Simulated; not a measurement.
# Fe2Si: parallel and opposed starts

Does Fe2Si prefer parallel or opposed moments?

Program: an electronic-structure code. Level of theory: PBEsol; plane-wave spin-polarised DFT, collinear, default PAW files, self-consistent single point. Results are calculated unless marked as measured.

In doubt: warnings of the run leave room for a lower electronic state (step 3), so energies may not be the lowest and differences between runs may mislead.

### 1. Starting point

The structure is tetragonal, space group I4/mmm (No. 139). Conventional cell: a = 2.695 Å, b = 2.695 Å, c = 8.905 Å, α = 90.00°, β = 90.00°, γ = 90.00°. Nearest to Fe lie 4 Si at 2.38 Å and 4 Fe at 2.49 Å. Si has 8 Fe at 2.38 Å nearest. Farther neighbours are not listed.

### 2. Run 1 (ferro ++)

A self-consistent run from these starting moments shows which magnetic state they lead to.

All moments start parallel, the simplest order.

Input file input.yaml:

```yaml
crystal:
  lattice:
    - [-1.347484, 1.347484, 4.452568]
    - [1.347484, -1.347484, 4.452568]
    - [1.347484, 1.347484, -4.452568]
  atoms:
    - { symbol: Fe, position: [0.339632, 0.339632, 0.0], spin: 2.8 }
    - { symbol: Fe, position: [0.660368, 0.660368, 0.0], spin: 2.8 }
    - { symbol: Si, position: [0.0, 0.0, 0.0] }
magnetization:
  spin_polarized: true
kpoints:
  mp_grid: { grid: [20, 20, 20] }
hamiltonian:
  xc: pbesol
scf:
  occupations: { method: fermi_dirac, width: 0.05 }
  lower_state_search: "off"
checkpoint:
  write: ground.run
  compress: false
  write_wavefunctions: false
  write_every: 100000
```

On the command line:

```
> dft run input.yaml --threads 2 --pin off --max-ram 5120MiB --backend cpu --events-out ev --progress --plain --runs-dir out
```

Numbers of over 12 decimals in the logs are rounded to 6 here.

The program printed:

```text
basis.fft_grid_basis auto: the FFT boxes are laid along the combinations [[1, 0, 1], [0, 1, 1], [0, 0, 1]] of the cell's own vectors, 2.695, 2.695 and 4.843 Å long. The dense box has 20×20×36 points. Along the cell's own vectors, as sized, it would have 36×36×36, 3.24 times as many. Of the 16 symmetry operations that the crystal satisfies within crystal.symmetry.tolerance (time reversal apart; of a slab, those that k [...]
Engine: dft, aarch64-unknown-linux-gnu
Pseudopotentials: kind: paw
Pseudopotential: Fe, paw, valence charge 16, recommended cutoff 420 eV (normal), Fe.paw
Pseudopotential: Si, paw, valence charge 4, recommended cutoff 420 eV (normal), Si.paw
Functional definition: PBEsol
  exchange = pbesol_x
  correlation = pbesol_c
Crystal: 3 atoms, lattice volume = 32.338 Å³
Basis set: ecut = 420 eV, 627 PW (Γ), FFT grids on a1+a3, a2+a3, a3
Bands: 25, of which v1, the nominal top of the filled ones, is band 18 counted from 1 (17 counted from 0)
Symmetry: 16 space group operations
Space group: I4/mmm (ITA 139), of the structure as read, at distance tolerance 3.2e-5 Å
Magnetic group: BNS 139.531 (UNI 1191), of the structure as read, at distance tolerance 3.2e-5 Å
k-points: 641 of 8000
Non-local potential: Fe, projectors of the file, l = 0: 3, l = 1: 2, l = 2: 3, l = 3: 1
Non-local potential: Si, projectors of the file, l = 0: 2, l = 1: 2, l = 2: 2
PAW form: soft (Blöchl's): semilocal exchange-correlation on the pseudo side does not see the compensation charge
PAW frozen core: Fe, regenerated for the run's functional, and the local potential with it (the file was generated under x = pbe(κ = 0.804, μ = 0.219515), c = pbe(β = 0.066725))
PAW frozen core: Si, regenerated for the run's functional, and the local potential with it (the file was generated under x = pbe(κ = 0.804, μ = 0.219515), c = pbe(β = 0.066725))
PAW one-centre angular grid: Fe, 590 points (default); XC on 64 Gauss nodes
PAW one-centre angular grid: Si, 110 points (default); XC on 64 Gauss nodes
Initial density: superposition of atomic densities (chi_scale 0.1, normalization cell)
Starting moments: Σ|m| = 5.6 μB on 2 of 3 sites
Initial wavefunctions: pseudopotential atomic-orbital guess
Functional: x = pbesol(κ = 0.804, μ = 0.123457), c = pbesol(β = 0.046)
iter 1 solved again at ethr=1.96e-3 eV; its pass at ethr=3.10e-3 eV (dr2=7.05e-1 eV) is discarded
SCF iter   1: F=—  HF=-9519.873703 eV  |F-HF|=—  |Δ(HF+E_count)|=         —  Δρ=9.38e-2 (↑9.38e-2 ↓6.61e-2)  dr2=7.04e-1  dr2_m=1.77e0  M=3.455 μB ∫|m|=3.756 μB  β_m=0.30  ethr=1.96e-3  ⟨swp⟩=1.0  Hψ=165294  notcnv=0
preconditioner: auto → Kerker (q_TF=auto, 2.778 Å⁻¹)  [metal: Δε(μ)=0.000 eV  Ē_g=8.035 eV  σ=0.050 eV  W_gap=0.00  n_scr=10 (ndim 8)  ℏωp=29.2 eV  f_vac=0.000  D(μ)=2.64/eV (n_scr^D=32)]
spin=Collinear: Kerker preconditioning applied to the charge; magnetization (m = ρ↑ − ρ↓) channel mixes plain (no charge-response kernel on spin).
SCF iter   2: F=—  HF=-9520.021832 eV  |F-HF|=—  |Δ(HF+E_count)|=   1.48e-1  Δρ=7.29e-2 (↑7.29e-2 ↓5.67e-2)  dr2=4.40e-1  dr2_m=1.17e0  M=3.256 μB ∫|m|=3.599 μB  β_m=0.30  ethr=1.95e-3  ⟨swp⟩=1.9  Hψ=38268  notcnv=0
SCF iter   3: F=—  HF=-9519.995494 eV  |F-HF|=—  |Δ(HF+E_count)|=   2.63e-2  Δρ=5.11e-2 (↑4.74e-2 ↓5.11e-2)  dr2=3.82e-2  dr2_m=7.14e-1  M=3.131 μB ∫|m|=3.497 μB  β_m=0.30  ethr=1.22e-3  ⟨swp⟩=2.1  Hψ=54159  notcnv=0  defer=2
SCF iter   4: F=—  HF=-9520.083122 eV  |F-HF|=—  |Δ(HF+E_count)|=   8.76e-2  Δρ=4.16e-2 (↑3.99e-2 ↓4.16e-2)  dr2=2.44e-3  dr2_m=4.91e-1  M=3.005 μB ∫|m|=3.384 μB  β_m=0.30  ethr=1.06e-4  ⟨swp⟩=2.1  Hψ=58271  notcnv=0  defer=739
SCF iter   5: F=—  HF=-9520.139398 eV  |F-HF|=—  |Δ(HF+E_count)|=   5.63e-2  Δρ=3.51e-2 (↑3.29e-2 ↓3.51e-2)  dr2=1.19e-3  dr2_m=3.42e-1  M=2.900 μB ∫|m|=3.286 μB  β_m=0.30  ethr=6.77e-6  ⟨swp⟩=2.0  Hψ=56468  notcnv=0  defer=813
SCF iter   6: F=—  HF=-9520.175245 eV  |F-HF|=—  |Δ(HF+E_count)|=   3.58e-2  Δρ=2.88e-2 (↑2.88e-2 ↓2.87e-2)  dr2=7.90e-5  dr2_m=2.44e-1  M=2.808 μB ∫|m|=3.196 μB  β_m=0.30  ethr=3.31e-6  ⟨swp⟩=2.0  Hψ=57525  notcnv=0  defer=816
SCF iter   7: F=—  HF=-9520.200235 eV  |F-HF|=—  |Δ(HF+E_count)|=   2.50e-2  Δρ=2.48e-2 (↑2.48e-2 ↓2.40e-2)  dr2=1.84e-4  dr2_m=1.76e-1  M=2.732 μB ∫|m|=3.118 μB  β_m=0.30  ethr=2.19e-7  ⟨swp⟩=2.2  Hψ=59836  notcnv=0  defer=822
SCF iter   8: F=—  HF=-9520.217148 eV  |F-HF|=—  |Δ(HF+E_count)|=   1.69e-2  Δρ=2.08e-2 (↑2.08e-2 ↓2.05e-2)  dr2=4.80e-5  dr2_m=1.26e-1  M=2.669 μB ∫|m|=3.051 μB  β_m=0.30  ethr=2.19e-7  ⟨swp⟩=2.5  Hψ=60202  notcnv=0  defer=822
Mixer restart at iter 8: flushing history
spin-set hold released at iteration 8 (site moments contracting): the magnetisation degrees of freedom join the quasi-Newton model from the next iteration; the mixer history was flushed
SCF iter   9: F=—  HF=-9520.228834 eV  |F-HF|=—  |Δ(HF+E_count)|=   1.17e-2  Δρ=1.79e-2 (↑1.79e-2 ↓1.73e-2)  dr2=1.10e-4  dr2_m=9.17e-2  M=2.617 μB ∫|m|=2.993 μB  β_m=0.38  ethr=1.33e-7  ⟨swp⟩=2.4  Hψ=55794  notcnv=0  defer=822
SCF iter  10: F=—  HF=-9520.252983 eV  |F-HF|=—  |Δ(HF+E_count)|=   2.41e-2  Δρ=7.74e-3 (↑6.53e-3 ↓7.74e-3)  dr2=4.98e-4  dr2_m=1.50e-2  M=2.457 μB ∫|m|=2.797 μB  β_m=0.62  ethr=1.33e-7  ⟨swp⟩=3.2  Hψ=72589  notcnv=0  defer=827
SCF iter  11: F=—  HF=-9520.257893 eV  |F-HF|=—  |Δ(HF+E_count)|=   4.91e-3  Δρ=1.92e-3 (↑1.92e-3 ↓8.73e-4)  dr2=1.17e-3  dr2_m=2.40e-4  M=2.351 μB ∫|m|=2.657 μB  β_m=0.60  ethr=1.33e-7  ⟨swp⟩=3.0  Hψ=67890  notcnv=0  defer=824
SCF iter  12: F=—  HF=-9520.257846 eV  |F-HF|=—  |Δ(HF+E_count)|=   4.70e-5  Δρ=6.01e-4 (↑5.90e-4 ↓6.01e-4)  dr2=5.92e-5  dr2_m=7.61e-5  M=2.351 μB ∫|m|=2.652 μB  β_m=0.79  ethr=1.33e-7  ⟨swp⟩=2.5  Hψ=62200  notcnv=0  defer=782
SCF iter  13: F=—  HF=-9520.257955 eV  |F-HF|=—  |Δ(HF+E_count)|=   1.10e-4  Δρ=1.85e-4 (↑1.85e-4 ↓1.46e-4)  dr2=7.37e-7  dr2_m=7.98e-6  M=2.351 μB ∫|m|=2.645 μB  β_m=0.84  ethr=1.33e-7  ⟨swp⟩=2.3  Hψ=48582  notcnv=0  defer=743
SCF iter  14: F=—  HF=-9520.257961 eV  |F-HF|=—  |Δ(HF+E_count)|=   5.08e-6  Δρ=2.52e-5 (↑2.44e-5 ↓2.52e-5)  dr2=7.79e-8  dr2_m=1.66e-7  M=2.349 μB ∫|m|=2.641 μB  β_m=0.92  ethr=2.78e-10  ⟨swp⟩=1.7  Hψ=95720  notcnv=0
SCF iter  15: F=-9520.257961 eV  HF=-9520.257961 eV  |F-HF|=6.44e-9  |Δ(HF+E_count)|=   1.13e-7  Δρ=4.06e-6 (↑2.42e-6 ↓4.06e-6)  dr2=7.66e-9  dr2_m=1.04e-9  M=2.348 μB ∫|m|=2.640 μB  ethr=2.16e-10  ⟨swp⟩=3.0  Hψ=67262  notcnv=0
SCF 1 converged in 15 iterations: F = -9520.257961 eV  dr2 = 7.66e-9
  greatest PAW one-centre occupation: 1.001 electrons in one spin orbital (limit 2), on the Fe atom at site 1 (counted from 0), in its partial waves of l = 1
SCF converged after 15 iterations
Magnetization: 2.3482 μB (19.1741 up, 16.8259 down)
Absolute magnetization: 2.6406 μB (∫|ρ↑−ρ↓|, with the PAW one-centre terms)
Spin contamination: 0.0357 ħ² per cell (⟨S²⟩ above its minimum at these occupations)
Per-site moments (μB) at R_I (Å): [(1.230375, 0.982312), (1.230375, 0.982312), (-0.053867, 0.982312)]
Free energy (F): -9520.257961 eV
Harris-Foulkes:  -9520.257961 eV  (|F-HF|=6.44e-9)
Internal energy: -9520.240554 eV  (E = F + TS)
E sigma→0 (E₀):  -9520.249257 eV
Entropy (-TS):   -0.017407 eV (-5.802 meV/atom)
Fermi energy:    18.014855 eV
--- Per-component energies (eV) ---
  E_band       = -394.968009
  E_kinetic    = 756.785913
  E_local      = -4878.895173  (includes V_loc(G=0)·N_el)
  E_nonlocal   = 458.770392
  E_hartree    = 2109.747685
  E_xc         = -294.004093
  E_vxc        = -356.469667  (∫ρ·V_xc dr)
  E_paw        = -3166.777615  (= ΣΔE_a)
  E_vpaw       = -594.653027  (= ΣTr[D̂ρ^β])
  E_aug_tail   = 0.001845  (compensation charges beyond the density's cutoff)
  E_ewald      = -4506.259471
  E_core_change = 0.389964  (= ΣΔE_core)
  E_smearing   = -0.017407  (= −TS)
  E_closure    = 0.000000  (closes the sum)
  Σ components = -9520.257961   (vs F -9520.257961, Δ=0.00e0)
```

The job ended after 36 s (2 threads of Arm Neoverse V2, shared host; peak memory 0.9 GiB).

Reading the cycles: dr2 is the Hartree energy of the density residual (eV), the measure of convergence; HF is the Harris–Foulkes estimate of the energy, which meets the free energy F at convergence.

Site moment by atom:

| atom | site moment (μB) |
| --- | --- |
| Fe1 | 1.23 |
| Fe2 | 1.23 |
| Si3 | -0.05 |

The run ends ferromagnetic, with moments up to 1.23 μB.

### 3. Run 2 (antiferro +−)

Opposed moments come next; the k mesh has the same density, so that energies compare.

input.yaml, as its differences from that of step 2:

```diff
@@ -7,3 +7,3 @@
     - { symbol: Fe, position: [0.339632, 0.339632, 0.0], spin: 2.8 }
-    - { symbol: Fe, position: [0.660368, 0.660368, 0.0], spin: 2.8 }
+    - { symbol: Fe, position: [0.660368, 0.660368, 0.0], spin: -2.8 }
     - { symbol: Si, position: [0.0, 0.0, 0.0] }
```

The program printed:

```text
[...]
Crystal: 3 atoms, lattice volume = 32.338 Å³
Basis set: ecut = 420 eV, 627 PW (Γ), FFT grids on a1+a3, a2+a3, a3
Bands: 25, of which v1, the nominal top of the filled ones, is band 18 counted from 1 (17 counted from 0)
Symmetry: 8 space group operations
[...]
k-points: 641 of 8000 (time reversal used)
[...]
Starting moments: Σ|m| = 5.6 μB on 2 of 3 sites
Starting magnetic order: antiferromagnet; an inversion exchanges its spin sublattices: spin-degenerate at every k-point
[...]
SCF iter  36: F=-9520.078245 eV  HF=-9520.078245 eV  |F-HF|=1.60e-10  |Δ(HF+E_count)|=  2.18e-11  Δρ=5.16e-7 (↑2.76e-7 ↓5.16e-7)  dr2=1.73e-10  dr2_m=9.66e-12  M=-0.000 μB ∫|m|=0.000 μB  ethr=1.00e-12  ⟨swp⟩=1.0  Hψ=74992  notcnv=0
WARN: the starting moments were not kept: the SCF closed with an absolute magnetisation of 1.4e-5 μB, where they sum to 5.6 μB in size (2 sites). That is at most 0.1 of that sum. Measured as dr2_m measures the in/out step, that magnetisation stands 1.7e-10 eV from none, at or under the dr2_threshold of 1.0e-7 eV: it is no larger than a step whose dr2_m would equal this threshold. The system may hold no moment; this S [...]
The SCF converged. Along the directions that its mixing steps explored, a Ritz value of the dielectric operator 1 − χ₀K read negative at each of the last 4 readings (its real part and the size of its imaginary part sum to between -0.69 and -0.67).
SCF 1 converged in 36 iterations: F = -9520.078245 eV  dr2 = 1.73e-10
[...]
No search for a lower state was made along the close's negative reading: the deck asks for none (scf.lower_state_search: off) (following: asked_to_warn; scf.lower_state_search in the input reference).
SCF converged after 36 iterations
Magnetization: -0.0000 μB (18.0000 up, 18.0000 down)
Absolute magnetization: 0.0000 μB (∫|ρ↑−ρ↓|, with the PAW one-centre terms)
[...]
Per-site moments (μB) at R_I (Å): [(-9.165842763220173e-6, 0.982312), (-3.44530304141441e-6, 0.982312), (3.2416879864542063e-7, 0.982312)]
Free energy (F): -9520.078245 eV
[...]
Internal energy: -9520.029352 eV  (E = F + TS)
E sigma→0 (E₀):  -9520.053798 eV
Entropy (-TS):   -0.048893 eV (-16.298 meV/atom)
Fermi energy:    18.076287 eV
[...]
```

The job ended after 2.5 min (2 threads; peak memory 1.1 GiB).

The site moment vanishes on all atoms.

The run ends non-magnetic by the rule used here (no moment over 0.15 μB; the largest is 0.000), 59.9 meV an atom above the first run in free energy.

### 4. Start 3: antiferro q=(1/2,1/2,1/2) +−−+

Wavevectors q are in fractions of the reciprocal vectors of the first cell as typed.

This order needs a doubled cell of 6 atoms.

input.yaml, the sections that differ from step 3:

```yaml
crystal:
  lattice:
    - [-2.694968, 2.694968, 8.905136]
    - [0.0, 0.0, 8.905136]
    - [0.0, 2.694968, 0.0]
  atoms:
    - { symbol: Fe, position: [0.0, 0.339632, 0.0], spin: 2.8 }
    - { symbol: Fe, position: [0.5, 0.339632, 0.0], spin: -2.8 }
    - { symbol: Fe, position: [0.0, 0.660368, 0.0], spin: -2.8 }
    - { symbol: Fe, position: [0.5, 0.660368, 0.0], spin: 2.8 }
    - { symbol: Si, position: [0.0, 0.0, 0.0] }
    - { symbol: Si, position: [0.5, 0.0, 0.0] }
kpoints:
  mp_grid: { grid: [10, 20, 20] }
# magnetization, hamiltonian, scf, checkpoint: as in step 3
```

The program printed:

```text
[...]
Crystal: 6 atoms, lattice volume = 64.677 Å³
Basis set: ecut = 420 eV, 1257 PW (Γ), FFT grids on a1−a2−a3, a2, a3
Bands: 50, of which v1, the nominal top of the filled ones, is band 36 counted from 1 (35 counted from 0)
Symmetry: 16 space group operations
[...]
k-points: 366 of 4000
[...]
Starting moments: Σ|m| = 11.2 μB on 4 of 6 sites
[...]
Per-site moments (μB) at R_I (Å): [(1.322714, 0.982312), (-1.322714, 0.982312), (-1.322714, 0.982312), (1.322714, 0.982312), (-1.642877950439179e-16, 0.982312), (1.0430376353198245e-16, 0.982312)]
Free energy (F): -19040.405575 eV
[...]
Internal energy: -19040.354642 eV  (E = F + TS)
E sigma→0 (E₀):  -19040.380108 eV
Entropy (-TS):   -0.050933 eV (-8.489 meV/atom)
Fermi energy:    18.032457 eV
[...]
[key lines of the parts left out:]
SCF converged after 17 iterations
Magnetization: 0.0000 μB (36.0000 up, 36.0000 down)
```

Wall time 61 s (2 threads); peak memory 1.4 GiB; 1.9 min of CPU time.

Site moment by atom:

| atom | site moment (μB) |
| --- | --- |
| Fe1 | 1.32 |
| Fe2 | -1.32 |
| Fe3 | -1.32 |
| Fe4 | 1.32 |
| Si5 | 0.00 |
| Si6 | 0.00 |

The run ends antiferromagnetic, with moments up to 1.32 μB, 18.4 meV an atom above the first run in free energy.

### 5. Order 4, typed as antiferro q=(1/2,1/2,1/2) +−+−

The density is converged from the given moments; the state reached depends on that start.

The cell is doubled to 6 atoms to hold this order.

input.yaml, the sections that differ from step 4:

```yaml
crystal:
  lattice:
    - [-2.694968, 2.694968, 8.905136]
    - [0.0, 0.0, 8.905136]
    - [0.0, 2.694968, 0.0]
  atoms:
    - { symbol: Fe, position: [0.0, 0.339632, 0.0], spin: 2.8 }
    - { symbol: Fe, position: [0.5, 0.339632, 0.0], spin: -2.8 }
    - { symbol: Fe, position: [0.0, 0.660368, 0.0], spin: 2.8 }
    - { symbol: Fe, position: [0.5, 0.660368, 0.0], spin: -2.8 }
    - { symbol: Si, position: [0.0, 0.0, 0.0] }
    - { symbol: Si, position: [0.5, 0.0, 0.0] }
# magnetization, kpoints, hamiltonian, scf, checkpoint: as in step 4
```

The program printed:

```text
[...]
Crystal: 6 atoms, lattice volume = 64.677 Å³
Basis set: ecut = 420 eV, 1257 PW (Γ), FFT grids on a1−a2−a3, a2, a3
Bands: 50, of which v1, the nominal top of the filled ones, is band 36 counted from 1 (35 counted from 0)
Symmetry: 16 space group operations
[...]
k-points: 366 of 4000
[...]
Starting moments: Σ|m| = 11.2 μB on 4 of 6 sites
[...]
Per-site moments (μB) at R_I (Å): [(0.473768, 0.982312), (-0.473768, 0.982312), (0.473768, 0.982312), (-0.473768, 0.982312), (0.033954, 0.982312), (-0.033954, 0.982312)]
Free energy (F): -19040.185877 eV
[...]
Internal energy: -19040.111306 eV  (E = F + TS)
E sigma→0 (E₀):  -19040.148591 eV
Entropy (-TS):   -0.074572 eV (-12.429 meV/atom)
Fermi energy:    18.076594 eV
[...]
[key lines of the parts left out:]
SCF converged after 24 iterations
Magnetization: 0.0000 μB (36.0000 up, 36.0000 down)
```

It took 64 s on 2 threads; peak memory 1.4 GiB; 2.1 min of CPU time.

The run ends antiferromagnetic, with moments up to 0.474 μB, 55.0 meV an atom above the first run in free energy.

[end of part 1 of 2]

[Logs and program files are shortened in this print: banners, set-up blocks, solver, clock and traceback lines can be left out without a mark of their own.]

[Logs are printed without paths, hosts, clocks, repeated set-up lines and the standing remarks that a program may print on its own settings, such as how far it seeks lower states.]

[Hosts, paths, dates, database ids (printed as entryN), source tags and the programs' standing remarks are cut or masked in the printed files.]

[Where a cell is said to come from a database of computed structures, the database is the Materials Project.]
